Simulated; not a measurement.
**Te3As2 (Kalgoorlieite): the gap up the ladder of methods**

Aim: the gap of Te3As2 (Kalgoorlieite) at several levels of theory on one structure, with the time that each takes.

Main program and level: unnamed code; density functionals, hybrids and G0W0, plane waves, PAW.

**What was measured.**

- Gap 0.46 eV: band gap, earlier experiment; bulk crystal (quoted in “Nonlinear optical properties of arsenic telluride and its use in ultrafast fiber lasers”, 2020, pmc:7498598).

Most raw output is cut from this account.

In doubt: masses and optical values from hybrid runs of this build are listed as unsure (step 6), which bears on the screening that GW takes from such a start.

### Step 1. Starting point

The structure is monoclinic, space group C2/m (No. 12). Conventional cell: a = 14.357 Å, b = 4.020 Å, c = 9.899 Å, α = 90.00°, β = 95.11°, γ = 90.00°. Nearest to Te lie 3 As at 2.74 to 2.99 Å. Nearest to Te lie 3 As at 2.65 to 2.95 Å. Nearest to Te lie 3 As at 2.76 to 2.82 Å. Nearest to As lie 6 Te at 2.76 to 2.99 Å. Nearest to As lie 3 Te at 2.65 to 2.74 Å. Farther neighbours and most contacts between anions are not listed.

The cell and positions come from the Crystallography Open Database and are kept as given unless a step says otherwise. Spin-orbit coupling is left out unless a step names it. The default PAW set here is soft_2. Its files were made with PBE.

### Step 2. LDA on the 6×6×2 mesh

Levels along a band path, at the cheap level, show where the edges lie and whether the meshes to come will hold them.

This step: DFT, LDA, plane waves, PAW.

The input, input.yaml:

```yaml
crystal:
  lattice:
    - [7.17865, -2.00995, 0.0]
    - [7.17865, 2.00995, 0.0]
    - [-0.8811692412, 0.0, 9.859702925]
  atoms:
    - { symbol: Te, position: [0.0289, 0.0289, 0.2868] }
    - { symbol: Te, position: [0.9711, 0.9711, 0.7132] }
    - { symbol: Te, position: [0.7777, 0.7777, 0.339] }
    - { symbol: Te, position: [0.2223, 0.2223, 0.661] }
    - { symbol: Te, position: [0.3744, 0.3744, 0.0355] }
    - { symbol: Te, position: [0.6256, 0.6256, 0.9645] }
    - { symbol: As, position: [0.2026, 0.2026, 0.1408] }
    - { symbol: As, position: [0.7974, 0.7974, 0.8592] }
    - { symbol: As, position: [0.6133, 0.6133, 0.4406] }
    - { symbol: As, position: [0.3867, 0.3867, 0.5594] }
kpoints:
  mp_grid: { grid: [6, 6, 2] }
  band_path:
    path:
      - [[0.0, 0.0, 0.0], [-0.26975513, 0.26975513, 0.0]]
      - [[-0.73024487, -0.26975513, 0.0], [-0.5, -0.5, 0.0], [0.0, 0.0, 0.0], [-0.5, -0.5, 0.5], [-0.73279539, -0.26720461, 0.5]]
      - [[-0.26720461, 0.26720461, 0.5], [0.0, 0.0, 0.5], [0.0, 0.0, 0.0]]
      - [[-0.5, 0.0, 0.5], [0.0, 0.0, 0.0], [-0.5, 0.0, 0.0]]
    npoints: 10
hamiltonian:
  xc: lda
scf:
  occupations: { method: fermi_dirac, width: 0.02 }
  n_extra_bands: 7
output:
  eigenvalues: true
  write_density: true
  write_potential: true
  elf: true
  volumetric_format: npy
```

Started as:

```console
$ dft run input.yaml --threads 3 --pin off --max-ram 92160MiB --backend cuda --events-out ev --progress --plain --runs-dir out --devices 1 --max-vram 13GiB
```

Wall time 21 s (1 × NVIDIA H100 80GB HBM3 (shared by 6 runs) with 3 threads of AMD EPYC 7R13 (Zen 3), shared host); peak memory 1.2 GiB; 40 s of CPU time.

Numbers from this step:

```
filled bands         : 78
gap                  : 0.3758 eV
valence top at       : k = (-0.592, -0.408, 0.000)
conduction bottom at : M_2
least direct gap     : 0.4246 eV
```

The gap is indirect, with the least direct gap 0.05 eV higher.

### Step 3. LDA+SOC on the 6×6×2 mesh

Spin-orbit coupling can split or shift the edges; a non-collinear run measures by how much.

This step: DFT, LDA with spin-orbit coupling, plane waves, PAW.

input.yaml, the sections that differ from step 2:

```yaml
kpoints:
  mp_grid: { grid: [6, 6, 2] }
  band_path:
    path:
      - [0.0, 0.0, 0.0]
      - [-0.26975513, 0.26975513, 0.0]
      - [-0.73024487, -0.26975513, 0.0]
      - [-0.5, -0.5, 0.0]
      - [-0.5, -0.5, 0.5]
      - [-0.73279539, -0.26720461, 0.5]
      - [-0.26720461, 0.26720461, 0.5]
      - [0.0, 0.0, 0.5]
      - [-0.592097948, -0.407902052, 0.0]
      - [0.0, 0.0, 0.3]
    npoints: 1
scf:
  occupations: { method: fermi_dirac, width: 0.02 }
  n_extra_bands: 14
magnetization:
  noncollinear: true
  spin_orbit: true
# crystal, hamiltonian, output: as in step 2
```

It took 18 s on 1 × NVIDIA H100 80GB HBM3 (shared by 6 runs) with 3 threads; peak memory 2.1 GiB.

This step gave:

- gap: 0.1849 eV
- valence top at: k = (0.000, 0.000, 0.300)
- conduction bottom at: M_2
- least direct gap: 0.2623 eV

The gap stands −0.19 eV against LDA, and the valence top moves to (0.000, 0.000, 0.300).

### Step 4. HSE06 on the 4×4×2 mesh

The screened hybrid is the usual rung above semilocal functionals: a quarter of exact exchange, cut off beyond a few ångström.

This step: DFT, HSE06, plane waves, PAW.

Changes to input.yaml since step 3:

```diff
@@ -17,3 +17,3 @@
 kpoints:
-  mp_grid: { grid: [6, 6, 2] }
+  mp_grid: { grid: [4, 4, 2] }
   band_path:
@@ -32,14 +32,7 @@
 hamiltonian:
-  xc: lda
+  xc: hse06
 scf:
-  occupations: { method: fermi_dirac, width: 0.02 }
-  n_extra_bands: 14
-magnetization:
-  noncollinear: true
-  spin_orbit: true
+  occupations: { method: fixed }
+  n_extra_bands: 7
 output:
   eigenvalues: true
-  write_density: true
-  write_potential: true
-  elf: true
-  volumetric_format: npy
```

It took 96 s on 1 × NVIDIA H100 80GB HBM3 (shared by 6 runs) with 3 threads; peak memory 2 GiB; 3.3 min of CPU time.

Numbers from this step:

- gap: 0.7268 eV
- valence top at: k = (0.000, 0.000, 0.300)
- conduction bottom at: M_2
- least direct gap: 0.8214 eV

The gap stands +0.35 eV against LDA, and the valence top moves to (0.000, 0.000, 0.300).

### Step 5. G0W0@LDA, 4×4×2 mesh, 1070 empty bands, screening to 140 eV

G0W0 replaces the xc potential by the self-energy, built once from these orbitals. Only a window of levels is corrected, while the sums run over the empty bands that the input names.

This step: G0W0 on LDA, plane waves, PAW.

Changes to input.yaml since step 4:

```diff
@@ -18,21 +18,11 @@
   mp_grid: { grid: [4, 4, 2] }
-  band_path:
-    path:
-      - [0.0, 0.0, 0.0]
-      - [-0.26975513, 0.26975513, 0.0]
-      - [-0.73024487, -0.26975513, 0.0]
-      - [-0.5, -0.5, 0.0]
-      - [-0.5, -0.5, 0.5]
-      - [-0.73279539, -0.26720461, 0.5]
-      - [-0.26720461, 0.26720461, 0.5]
-      - [0.0, 0.0, 0.5]
-      - [-0.592097948, -0.407902052, 0.0]
-      - [0.0, 0.0, 0.3]
-    npoints: 1
 hamiltonian:
-  xc: hse06
+  xc: lda
 scf:
   occupations: { method: fixed }
-  n_extra_bands: 7
-output:
-  eigenvalues: true
+gw:
+  n_empty_bands: 1070
+  ecut_chi: 140.0
+  qp_bands: [v3, c3]
+  qp_kpoints: band_edges
+  screening: { model: contour_deformation }
```

Run time: 5 min. Hardware: 1 × NVIDIA H100 80GB HBM3 (shared by 6 runs) with 3 threads; peak memory 5.5 GiB; 8.4 min of CPU time.

Numbers from this step:

```
bands summed                                 : 1148
RPA ε∞ on this mesh (eigenvalues)            : 28.47, 63.86, 75.35
plane waves in the screening matrix          : 1059
G0W0 gap on the mesh                         : 0.6687 eV
k of the valence top                         : 0.25, 0.25, -0.5
k of the conduction bottom                   : -0.5, -0.5, -0.5
starting gap on the mesh                     : 0.4820 eV
least direct G0W0 gap on the computed points : 0.7359 eV
```

The gap on the mesh goes from 0.48 eV to 0.67 eV, a correction of +0.19 eV. Between the two edge states, bare exchange in place of the xc potential would open the gap by 3.43 eV, and correlation takes back 3.24 eV. The start differs from the 0.38 eV found before because this mesh misses an edge.

### Step 6. G0W0@HSE06, 4×4×2 mesh, 1070 empty bands, screening to 140 eV

One-shot GW remembers its start. Another functional's orbitals and levels show by how much.

This step: G0W0 on HSE06, plane waves, PAW.

Changes to input.yaml since step 5:

```diff
@@ -19,3 +19,3 @@
 hamiltonian:
-  xc: lda
+  xc: hse06
 scf:
```

Wall time 7.3 min (1 × NVIDIA H100 80GB HBM3 (shared by 6 runs) with 3 threads); peak memory 6 GiB.

This step gave:

- bands summed: 1148
- RPA ε∞ on this mesh (eigenvalues): 17.53, 33.36, 35.02
- plane waves in the screening matrix: 1059
- G0W0 gap on the mesh: 0.7941 eV
- k of the valence top: 0.25, 0.25, -0.5
- k of the conduction bottom: -0.5, -0.5, -0.5
- starting gap on the mesh: 0.8027 eV
- least direct G0W0 gap on the computed points: 0.8686 eV

Against the run with 4×4×2 mesh, 1070 empty bands, screening to 140 eV on LDA, the gap moves by +0.13 eV, while the start moved by +0.32 eV.

### Step 7. The ladder

Times are wall times on 1 × NVIDIA H100 80GB HBM3 (shared by 6 runs) with 3 threads of AMD EPYC 7R13 (Zen 3), shared host, good to a factor of about two. G0W0 rows are gaps on the mesh, lowered by the amount that the mesh misses the start's edges, a rough step that assumes the same correction there, and left as they are where G0W0 moved an edge. Each GW time includes its own self-consistent start, and the row with a band path holds that path's cost.

| level | mesh | empty bands, cutoff | gap (eV) | least direct gap (eV) | time |
| --- | --- | --- | --- | --- | --- |
| LDA | 6×6×2 | - | 0.38 | 0.42 | 21 s |
| LDA+SOC | 6×6×2 | - | 0.18 | 0.26 | 18 s |
| HSE06 | 4×4×2 | - | 0.73 | 0.82 | 96 s |
| G0W0@LDA | 4×4×2 | 1070, 140 eV | 0.56 | - | 5 min |
| G0W0@HSE06 | 4×4×2 | 1070, 140 eV | 0.72 | - | 7.3 min |

### Step 8. What came out

```json
{
 "LDA": "0.38 eV",
 "LDA+SOC": "0.18 eV",
 "HSE06": "0.73 eV",
 "G0W0@LDA": "0.56 eV (1148 bands)",
 "G0W0@HSE06": "0.72 eV (1148 bands)",
 "how G0W0 is read": "gap on the mesh, lowered by the amount that the mesh misses the start's edges, a rough step that assumes the same correction there",
 "known limits": "not at the basis limit; mesh may overstate the screening; no spin-orbit coupling; coarse k mesh"
}
```

**Reading.** The lowest rung within 0.25 eV of G0W0@LDA is LDA (0.38 eV). Of the functionals, HSE06 lies nearest G0W0@LDA (+0.16 eV), at 0.32 times its time; LDA is about as near. The G0W0 values span 0.16 eV over their starting points, which themselves span 0.35 eV. Spin-orbit coupling changes the LDA gap by −0.19 eV; only rows marked SOC hold it. Against experiment, by G0W0@LDA: the gap of 0.56 eV lies +0.10 eV from the measured 0.46 eV (kind not stated, quoted 2020). The calculation has static nuclei and no excitons; a measured gap holds zero-point and thermal motion, which mostly lowers it. With atoms this heavy the missing spin-orbit coupling can matter too. Bands and cutoff are finite, so the gap is not at the basis limit. The miss can reach some tenths of an eV and take either sign; the mesh is an error of its own. The 4×4×2 mesh is coarse for this cell (its supercell is 20 Å along the shortest edge). The RPA ε∞ on it, from the LDA start, is 28.47, 63.86 and 75.35; such meshes misread the long-range screening, most where the gap is narrow. The RPA ε∞ on this mesh reaches over 25; with a narrow direct gap a coarse mesh can overstate it, and the correction is then too small.

[Paths, hosts, dates, memory and timing lines, banners, echoed tables and standing remarks are left out of the program output.]

[Logs are printed without paths, hosts, clocks, repeated set-up lines and the standing remarks that a program may print on its own settings, such as how far it seeks lower states.]

[Runs of the session that timed out or met a known fault of the program may be left out.]

[Cells called generated may have been cut or substituted from an entry of the Crystallography Open Database or the Materials Project.]

[Hosts, paths, dates, database ids (printed as entryN), source tags and the programs' standing remarks are cut or masked in the printed files.]
